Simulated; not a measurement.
**C (Fd-3m): Ti_C, q = −1**

One charge state (−1) of a substitutional impurity in C (Fd-3m), run in a cell of 128 host atoms with 1 C taken out and 1 Ti put in.

Main program and level: unnamed code; plane-wave PAW DFT, PBEsol; relaxation and single points of a defect supercell at fixed charge in a uniform background.

## (1) Starting point

The cell holds 128 atoms: 127 C and 1 Ti. Its edges and angles: a = 10.052 Å, b = 10.052 Å, c = 10.052 Å, α = 60.0°, β = 60.0°, γ = 60.0°. It derives from C (space group Fd-3m). Nearest the centre at fractional (0.500, 0.500, 0.500): Ti85 at 0.00 Å, C86 at 1.54 Å, C54 at 1.54 Å, C78 at 1.54 Å, C84 at 1.54 Å, C53 at 2.51 Å, C55 at 2.51 Å, C83 at 2.51 Å. The cell carries charge −1.

Screening for the image-charge correction: ε∞ = 5.87, ε0 = 5.87, from a response run on this crystal (DFPT, PBEsol) at that run's own cell.

The cell's shortest repeat is 10.1 Å.

Spin is on, and the cell's moment is fixed at 1 μB.

## (2) Relaxation, PBEsol

Each atom starts 0.05 Å or so off its site in a random direction: a symmetric start keeps its symmetry, and would miss off-centre moves and Jahn–Teller distortions. Forces are taken at one point at (¼, ¼, ¼). The cell holds 1 electron more than the neutral one, with a uniform background that keeps it neutral on the whole. The electron count is odd, so at least one spin is unpaired; this run locks the moment at 1 μB.

The input, qm1_M1.relax/input.yaml:

```yaml
crystal:
  lattice:
    - [0.0, 1.77688093, 1.77688093]
    - [1.77688093, 0.0, 1.77688093]
    - [1.77688093, 1.77688093, 0.0]
  atoms:
    - { symbol: C, position: [0.0, 0.0, 0.0] }
    - { symbol: C, position: [0.25, 0.25, 0.25] }
  supercell: [4, 4, 4]
  defects: [{ substitution: { at: 84, symbol: Ti } }]
total_charge: -1
basis:
  ecutwfc: 420
  xc_grid: 2
hamiltonian:
  xc: pbesol
  pseudopotentials: { kind: paw, paw: { folder: soft_1 }, xc_functional: pbe }
kpoints:
  mp_grid: { grid: [1, 1, 1], shift: [0.25, 0.25, 0.25] }
magnetization:
  spin_polarized: true
  initial_magnetization: 1
  spin_locking: { lock_magnetization: hard }
scf:
  occupations: { method: fixed }
  max_iter: 100
output:
  forces: true
  charged_corrections: { epsilon: 5.87, static_epsilon: 5.87 }
relax:
  f_tol: 0.02
  max_steps: 80
  random_displacement: { amplitude: 0.05, seed: 9485 }
checkpoint:
  write: "../qm1_M1.relax.run"
  compress: false
  write_wavefunctions: true
  write_every: 100000
```

Started as:

```sh
$ dft run input.yaml --threads 4 --pin off --max-ram 7536MiB --backend cpu --events-out ev --progress --plain --runs-dir out
```

Numbers of over 12 decimals in the logs are rounded to 6 here.

The program printed:

```text
[... repeated set-up lines and file paths are left out, and long positions are rounded to six places ...]
Engine: dft, aarch64-unknown-linux-gnu
Pseudopotentials: kind: paw
Pseudopotential: C, paw, valence charge 4, recommended cutoff 420 eV (normal), soft_1/C.paw
Pseudopotential: Ti, paw, valence charge 12, recommended cutoff 420 eV (normal), soft_1/Ti.paw
Functional definition: PBEsol
  exchange = pbesol_x
  correlation = pbesol_c
Crystal: 128 atoms, lattice volume = 718.100 Å³
Basis set: ecut = 420 eV, 14163 PW (Γ), exchange–correlation on 144×144×144 points (8 copies of the dense FFT grid, shifted against one another)
Bands: 389, of which v1, the nominal top of the filled ones, is band 261 counted from 1 (260 counted from 0)
Symmetry: 1 space group operations
k-points: 1
Non-local potential: C, projectors of the file, l = 0: 2, l = 1: 2, l = 2: 1
Non-local potential: Ti, projectors of the file, l = 0: 3, l = 1: 2, l = 2: 3, l = 3: 1
PAW form: soft (Blöchl's): semilocal exchange-correlation on the pseudo side does not see the compensation charge
PAW frozen core: C, regenerated for the run's functional, and the local potential with it (the file was generated under x = pbe(κ = 0.804, μ = 0.219515), c = pbe(β = 0.066725))
PAW frozen core: Ti, regenerated for the run's functional, and the local potential with it (the file was generated under x = pbe(κ = 0.804, μ = 0.219515), c = pbe(β = 0.066725))
PAW one-centre angular grid: C, 110 points (default); XC on 64 Gauss nodes
PAW one-centre angular grid: Ti, 590 points (default); XC on 64 Gauss nodes
Initial density: superposition of atomic densities (chi_scale 0.1, normalization cell, long waves kept (reshape's long-wave potential 0.29 eV rms))
Starting moments: Σ|m| = 1 μB on 128 of 128 sites
Initial wavefunctions: pseudopotential atomic-orbital guess
Functional: x = pbesol(κ = 0.804, μ = 0.123457), c = pbesol(β = 0.046)
SCF iter   1: F=—  HF=-33823.136608 eV  |F-HF|=—  |Δ(HF+E_count)|=         —  Δρ=8.85e-2 (↑8.85e-2 ↓8.81e-2)  dr2=3.60e2  dr2_m=1.12e-2  M=1.000 μB ∫|m|=1.002 μB  β_m=0.30  ethr=3.10e-3  ⟨swp⟩=5.0  Hψ=2604  notcnv=0  defer=250
preconditioner: auto → Resta (q_TF=auto, 2.586 Å⁻¹)  ε∞=4.4  [insulator: Δε(μ)=0.293 eV  Ē_g=17.003 eV  n_scr=180 (ndim 8)  ℏωp=31.4 eV  f_vac=0.000  ε∞_Penn≈4.4]
spin=Collinear: Resta preconditioning applied to the charge; magnetization (m = ρ↑ − ρ↓) channel mixes plain (no charge-response kernel on spin).
SCF iter   2: F=—  HF=-33777.242552 eV  |F-HF|=—  |Δ(HF+E_count)|=    4.59e1  Δρ=5.47e-2 (↑5.36e-2 ↓5.47e-2)  dr2=6.20e1  dr2_m=1.41e-1  M=1.000 μB ∫|m|=1.016 μB  β_m=0.36  ethr=3.10e-3  ⟨swp⟩=4.0  Hψ=1355  notcnv=0  defer=252
SCF iter   3: F=—  HF=-33762.334200 eV  |F-HF|=—  |Δ(HF+E_count)|=    1.49e1  Δρ=3.31e-2 (↑3.30e-2 ↓3.31e-2)  dr2=2.39e1  dr2_m=7.54e-2  M=1.000 μB ∫|m|=1.028 μB  β_m=0.58  ethr=3.10e-3  ⟨swp⟩=3.0  Hψ=1335  notcnv=0  defer=242
SCF iter   4: F=—  HF=-33753.580909 eV  |F-HF|=—  |Δ(HF+E_count)|=    8.75e0  Δρ=4.54e-3 (↑4.33e-3 ↓4.54e-3)  dr2=4.48e-1  dr2_m=2.07e-3  M=1.000 μB ∫|m|=1.082 μB  β_m=0.65  ethr=3.10e-3  ⟨swp⟩=2.5  Hψ=1201  notcnv=0  defer=246
SCF iter   5: F=—  HF=-33753.604096 eV  |F-HF|=—  |Δ(HF+E_count)|=   2.32e-2  Δρ=1.67e-3 (↑1.67e-3 ↓1.64e-3)  dr2=2.88e-2  dr2_m=2.24e-3  M=1.000 μB ∫|m|=1.087 μB  β_m=0.82  ethr=8.60e-5  ⟨swp⟩=3.0  Hψ=1195  notcnv=0  defer=253
SCF iter   6: F=—  HF=-33753.630854 eV  |F-HF|=—  |Δ(HF+E_count)|=   2.68e-2  Δρ=3.19e-4 (↑3.19e-4 ↓2.20e-4)  dr2=1.52e-3  dr2_m=7.72e-5  M=1.000 μB ∫|m|=1.088 μB  β_m=0.77  ethr=5.53e-6  ⟨swp⟩=2.5  Hψ=1192  notcnv=0  defer=253
SCF iter   7: F=—  HF=-33753.630059 eV  |F-HF|=—  |Δ(HF+E_count)|=   7.95e-4  Δρ=8.16e-5 (↑7.25e-5 ↓8.16e-5)  dr2=1.18e-4  dr2_m=5.63e-6  M=1.000 μB ∫|m|=1.087 μB  β_m=0.81  ethr=2.91e-7  ⟨swp⟩=2.5  Hψ=1184  notcnv=0  defer=253
SCF iter   8: F=—  HF=-33753.630074 eV  |F-HF|=—  |Δ(HF+E_count)|=   1.43e-5  Δρ=2.29e-5 (↑2.29e-5 ↓2.26e-5)  dr2=6.81e-6  dr2_m=9.28e-7  M=1.000 μB ∫|m|=1.087 μB  β_m=0.89  ethr=1.92e-9  ⟨swp⟩=3.0  Hψ=2376  notcnv=0
SCF iter   9: F=—  HF=-33753.630078 eV  |F-HF|=—  |Δ(HF+E_count)|=   4.17e-6  Δρ=6.01e-6 (↑6.01e-6 ↓4.30e-6)  dr2=5.15e-7  dr2_m=5.87e-8  M=1.000 μB ∫|m|=1.087 μB  β_m=0.84  ethr=1.31e-9  ⟨swp⟩=3.5  Hψ=1695  notcnv=0
SCF iter  10: F=-33753.630078 eV  HF=-33753.630078 eV  |F-HF|=2.72e-8  |Δ(HF+E_count)|=   2.20e-8  Δρ=1.43e-6 (↑1.43e-6 ↓8.55e-7)  dr2=3.66e-8  dr2_m=2.16e-9  M=1.000 μB ∫|m|=1.087 μB  ethr=9.89e-11  ⟨swp⟩=2.5  Hψ=1309  notcnv=0
SCF 1 converged in 10 iterations: F = -33753.630078 eV  dr2 = 3.66e-8
  greatest PAW one-centre occupation: 0.999 electrons in one spin orbital (limit 2), on the Ti atom at site 84 (counted from 0), in its partial waves of l = 1
relax step   1: F+E_penalty+E_count = -33753.63007777 eV  Δ(F+E_penalty+E_count) = +0.000e0 eV  max|allowed force component| = 1.384e1 eV/Å  Δτ_max = 0.0000 Å  (10 SCF iters, dr2 threshold 1.00e-5 eV, accepted)
[... the SCF cycles and remarks between the steps are left out from here to the last step ...]
relax step   2: F+E_penalty+E_count = -33766.86243324 eV  Δ(F+E_penalty+E_count) = -1.323e1 eV  max|allowed force component| = 6.952e0 eV/Å  Δτ_max = 0.1561 Å  (8 SCF iters, dr2 threshold 1.00e-4 eV, accepted)
relax step   3: F+E_penalty+E_count = -33770.89077931 eV  Δ(F+E_penalty+E_count) = -4.028e0 eV  max|allowed force component| = 6.864e-1 eV/Å  Δτ_max = 0.1711 Å  (7 SCF iters, dr2 threshold 1.00e-4 eV, accepted)
relax step   4: F+E_penalty+E_count = -33770.95214733 eV  Δ(F+E_penalty+E_count) = -6.137e-2 eV  max|allowed force component| = 1.181e-1 eV/Å  Δτ_max = 0.0281 Å  (12 SCF iters, dr2 threshold 2.94e-5 eV, accepted)
relax step   5: F+E_penalty+E_count = -33770.89392142 eV  Δ(F+E_penalty+E_count) = +5.823e-2 eV  max|allowed force component| = 1.202e0 eV/Å  Δτ_max = 0.1034 Å  (10 SCF iters, dr2 threshold 8.72e-7 eV, rejected (line search))
relax step   6: F+E_penalty+E_count = -33770.95893268 eV  Δ(F+E_penalty+E_count) = -6.785e-3 eV  max|allowed force component| = 6.917e-2 eV/Å  Δτ_max = 0.0183 Å  (11 SCF iters, accepted)
relax step   7: F+E_penalty+E_count = -33770.94617830 eV  Δ(F+E_penalty+E_count) = +1.275e-2 eV  max|allowed force component| = 2.567e-1 eV/Å  Δτ_max = 0.0348 Å  (10 SCF iters, rejected (line search))
relax step   8: F+E_penalty+E_count = -33770.96032056 eV  Δ(F+E_penalty+E_count) = -1.388e-3 eV  max|allowed force component| = 8.876e-2 eV/Å  Δτ_max = 0.0118 Å  (8 SCF iters, accepted)
relax step   9: F+E_penalty+E_count = -33770.96081913 eV  Δ(F+E_penalty+E_count) = -4.986e-4 eV  max|allowed force component| = 2.584e-2 eV/Å  Δτ_max = 0.0059 Å  (5 SCF iters, dr2 threshold 2.70e-6 eV, accepted)
relax step  10: F+E_penalty+E_count = -33770.96092968 eV  Δ(F+E_penalty+E_count) = -1.106e-4 eV  max|allowed force component| = 1.565e-2 eV/Å  Δτ_max = 0.0026 Å  (8 SCF iters, accepted)
relax step  11: F+E_penalty+E_count = -33770.96099185 eV  Δ(F+E_penalty+E_count) = -6.217e-5 eV  max|allowed force component| = 9.827e-3 eV/Å  Δτ_max = 0.0026 Å  (7 SCF iters, accepted)
relax step  12: F+E_penalty+E_count = -33770.96100563 eV  Δ(F+E_penalty+E_count) = -1.378e-5 eV  max|allowed force component| = 6.642e-3 eV/Å  Δτ_max = 0.0017 Å  (7 SCF iters, accepted)
SCF iter   1: F=—  HF=-33770.961703 eV  |F-HF|=—  |Δ(HF+E_count)|=         —  Δρ=3.11e-5 (↑3.11e-5 ↓2.54e-5)  dr2=1.30e-5  dr2_m=9.58e-7  M=1.000 μB ∫|m|=1.137 μB  β_m=0.30  ethr=3.40e-8  ⟨swp⟩=4.5  Hψ=1470  notcnv=0  defer=243
SCF iter   2: F=—  HF=-33770.961010 eV  |F-HF|=—  |Δ(HF+E_count)|=   6.93e-4  Δρ=2.08e-5 (↑2.08e-5 ↓1.73e-5)  dr2=4.87e-6  dr2_m=4.68e-7  M=1.000 μB ∫|m|=1.137 μB  β_m=0.55  ethr=2.50e-9  ⟨swp⟩=2.0  Hψ=1057  notcnv=0  defer=242
SCF iter   3: F=—  HF=-33770.961009 eV  |F-HF|=—  |Δ(HF+E_count)|=   9.28e-7  Δρ=6.52e-6 (↑6.52e-6 ↓4.29e-6)  dr2=5.40e-7  dr2_m=5.07e-8  M=1.000 μB ∫|m|=1.137 μB  β_m=0.54  ethr=9.35e-10  ⟨swp⟩=3.0  Hψ=1065  notcnv=0  defer=242
iter 4 did not close the SCF: its close was put off for a magnetic moment that had not settled (scf_convergence_deferred on its scf_iter line)
SCF iter   4: F=-33770.961009 eV  HF=-33770.961009 eV  |F-HF|=2.40e-8  |Δ(HF+E_count)|=   5.58e-8  Δρ=2.89e-6 (↑2.89e-6 ↓1.45e-6)  dr2=6.21e-8  dr2_m=1.32e-8  M=1.000 μB ∫|m|=1.137 μB  β_m=0.62  ethr=1.92e-11  ⟨swp⟩=2.0  Hψ=1856  notcnv=0
SCF iter   5: F=-33770.961009 eV  HF=-33770.961009 eV  |F-HF|=7.13e-10  |Δ(HF+E_count)|=   1.03e-9  Δρ=7.45e-7 (↑7.45e-7 ↓4.20e-7)  dr2=4.23e-9  dr2_m=8.19e-10  M=1.000 μB ∫|m|=1.137 μB  ethr=1.19e-11  ⟨swp⟩=2.0  Hψ=1855  notcnv=0
SCF 13 converged in 5 iterations: F = -33770.961009 eV  dr2 = 4.23e-9
relax step  13: F+E_penalty+E_count = -33770.96100895 eV  Δ(F+E_penalty+E_count) = -3.314e-6 eV  max|allowed force component| = 5.751e-3 eV/Å  Δτ_max = 0.0005 Å  (5 SCF iters, accepted)
NSCF: frozen V_eff on 1 k-points
the band table was solved once a step of the walk had ended and its energy, with any forces and stress, was formed, with the checks that follow a solve (3615 applications of the Hamiltonian). They found nothing against the state; [...]
SCF converged after 5 iterations
Magnetization: 1.0000 μB (261.0000 up, 260.0000 down)
Absolute magnetization: 1.1327 μB (∫|ρ↑−ρ↓|, with the PAW one-centre terms)
Spin contamination: 0.0023 ħ² per cell (⟨S²⟩ above its minimum at these occupations)
Per-site moments (μB) at R_I (Å): [(-1.1992408213912574e-5, 0.634485), (-2.8735231717953726e-5, 0.634011), (0.000459297, 0.633962), [... 125 left out ...]
Free energy (F): -33770.961009 eV
Harris-Foulkes:  -33770.961009 eV  (|F-HF|=7.13e-10)
Internal energy: -33770.961009 eV  (E = F + TS)
E sigma→0 (E₀):  -33770.961009 eV
Fermi energy:    17.241893 (↑ 17.241893, ↓ 14.445754) eV
--- Per-component energies (eV) ---
  E_band       = 2266.386464
  E_kinetic    = 11816.689466
  E_local      = -7887.117827  (includes V_loc(G=0)·N_el)
  E_nonlocal   = 2995.821329
  E_hartree    = 2087.619355
  E_xc         = -6171.242714
  E_vxc        = -7649.789789  (∫ρ·V_xc dr)
  E_paw        = -13232.821569  (= ΣΔE_a)
  E_vpaw       = -1184.458664  (= ΣTr[D̂ρ^β])
  E_aug_tail   = 0.002520  (compensation charges beyond the density's cutoff)
  E_ewald      = -23382.730716
  E_core_change = 2.819146  (= ΣΔE_core)
  E_smearing   = -0.000000  (= −TS)
  E_closure    = 0.000000  (closes the sum)
  E_deformation_potential = -22.180800  (in the stress; not in F)
  Σ components = -33770.961009   (vs F -33770.961009, Δ=0.00e0)
--- Forces (eV/Å), atoms counted from 1 ---
  atom   1  C     -0.00020493     0.00021098     0.00027498
  atom   2  C      0.00019661    -0.00015052    -0.00017503
  [... 50 atoms left out ...]
  atom  53  C      0.00004607     0.00156789     0.00124150
  atom  54  C     -0.00179155     0.00457025     0.00220064
  atom  55  C     -0.00025044    -0.00062834     0.00033188
  [... 5 atoms left out ...]
  atom  61  C     -0.00000650     0.00028829    -0.00040946
  [... 16 atoms left out ...]
  atom  78  C      0.00366264    -0.00019345    -0.00036029
  atom  79  C      0.00005039    -0.00066393     0.00040036
  [... 4 atoms left out ...]
  atom  84  C     -0.00368308    -0.00415209     0.00401434
  atom  85  Ti     0.00575096     0.00309635    -0.00412274
  atom  86  C     -0.00084600    -0.00227535    -0.00392820
  atom  87  C     -0.00034874    -0.00066585    -0.00029086
  [... 41 atoms left out ...]
  max |Σ_I F_I| component: 1.32e-5 eV/Å
--- Charged-cell corrections in eV (Makov–Payne, q = -1.000 e, ε = 5.870) ---
  F (periodic)     = -33770.961009  (uncorrected; the corrections below are reported, never added to it)
  E_corr1          = +0.395605  (monopole, q²α_M/2εL)
  F Makov-Payne    = -33770.565404  (F + E_corr1; no measured alignment; for a localised charge, not one spread in a band: unchecked)
  no potential alignment in this run, which stands beside a crystal: run the host's input off dft write-host-input, and read the two finished runs by dft place-levels (neither reads a slab, a wire or a sheet, whose cell leaves a vacuum)
--- Band table (eV) ---
  k-point 0 ↑: bands = ["-39.2145", "-16.2349", "-16.0327", "-15.9848", [... 381 left out ...] "24.5363", "24.5392", "24.6636", "24.6638"]
  k-point 0 ↓: bands = ["-38.6593", "-16.0368", "-15.3059", "-15.2559", [... 381 left out ...] "24.5440", "24.5447", "24.6675", "24.6704"]
--- Relaxed structure (13 steps of the walk, 11 accepted, 0 SCFs on fresh bases) ---
  F+E_penalty+E_count = -33770.96100895 eV   max|allowed force component| = 5.751e-3 eV/Å
  atoms:
    - { symbol: C, position: [-5.7051160739496007e-5, -0.000164, -0.000172] }
    - { symbol: C, position: [0.062432, 0.062537, 0.062316] }
    [... 50 atoms left out ...]
    - { symbol: C, position: [0.242991, 0.502047, 0.500987] }
    - { symbol: C, position: [0.274115, 0.575523, 0.574956] }
    - { symbol: C, position: [0.245331, 0.500898, 0.752247] }
    [... 5 atoms left out ...]
    - { symbol: C, position: [0.243682, 0.753388, 0.500773] }
    [... 16 atoms left out ...]
    - { symbol: C, position: [0.575854, 0.275913, 0.575720] }
    - { symbol: C, position: [0.501834, 0.243812, 0.753519] }
    [... 4 atoms left out ...]
    - { symbol: C, position: [0.575069, 0.575506, 0.274053] }
    - { symbol: Ti, position: [0.497369, 0.499844, 0.497278] }
    - { symbol: C, position: [0.574323, 0.572270, 0.574184] }
    - { symbol: C, position: [0.501969, 0.500611, 0.752869] }
    [... 41 atoms left out ...]
```

It took 7.2 min on 4 threads of Arm Neoverse V2, shared host; peak memory 3.4 GiB.

Relaxation path:

```tsv
step	energy less that of the first step (eV)	largest force component (eV/Å)
1	0.0000	13.8441
2	-13.2324	6.9521
3	-17.2607	0.6864
4	-17.3221	0.1181
5	-17.2638	1.2021
6	-17.3289	0.0692
7	-17.3161	0.2567
8	-17.3302	0.0888
9	-17.3307	0.0258
10	-17.3309	0.0157
11	-17.3309	0.0098
12	-17.3309	0.0066
13	-17.3309	0.0058
```

Relaxation steps 5, 7 were tried and not accepted.

The atoms that moved most (Å, from the sites as typed, ahead of the random displacement, the mean shift of all atoms taken out):

```tsv
atom	dx	dy	dz	length
C54	0.183	-0.183	-0.179	0.315
C84	-0.179	-0.182	0.183	0.314
C78	-0.164	0.191	-0.164	0.300
C86	0.155	0.169	0.155	0.276
C53	0.024	-0.041	-0.034	0.058
C83	-0.034	-0.041	0.024	0.058
C61	0.032	-0.038	-0.019	0.053
C91	-0.020	-0.038	0.032	0.053
```

The largest force component ends at 0.0058 eV/Å, within the tolerance of 0.02 eV/Å. The energy fell by 17.33 eV, counted from the randomly displaced start.

Neighbours of Ti85 at the end:

```tsv
atom	distance (Å)
C84	1.832
C54	1.833
C78	1.839
C86	1.857
C77	2.515
C83	2.527
C53	2.528
C55	2.548
C115	2.549
C61	2.549
C91	2.550
C93	2.566
C79	2.575
C109	2.575
C87	2.596
C117	2.597
```

(Part 1 of 2 ends here.)

[Logs are printed without paths, hosts, clocks, repeated set-up lines and the standing remarks that a program may print on its own settings, such as how far it seeks lower states.]

[Hosts, paths, dates, database ids (printed as entryN), source tags and the programs' standing remarks are cut or masked in the printed files.]

[A defect's name tells the site on which it was built; relaxed atoms can leave that site.]

[For some hosts the program warned that the k-mesh of the response run may be too coarse for force constants and the static dielectric constant; such warnings are not shown here.]
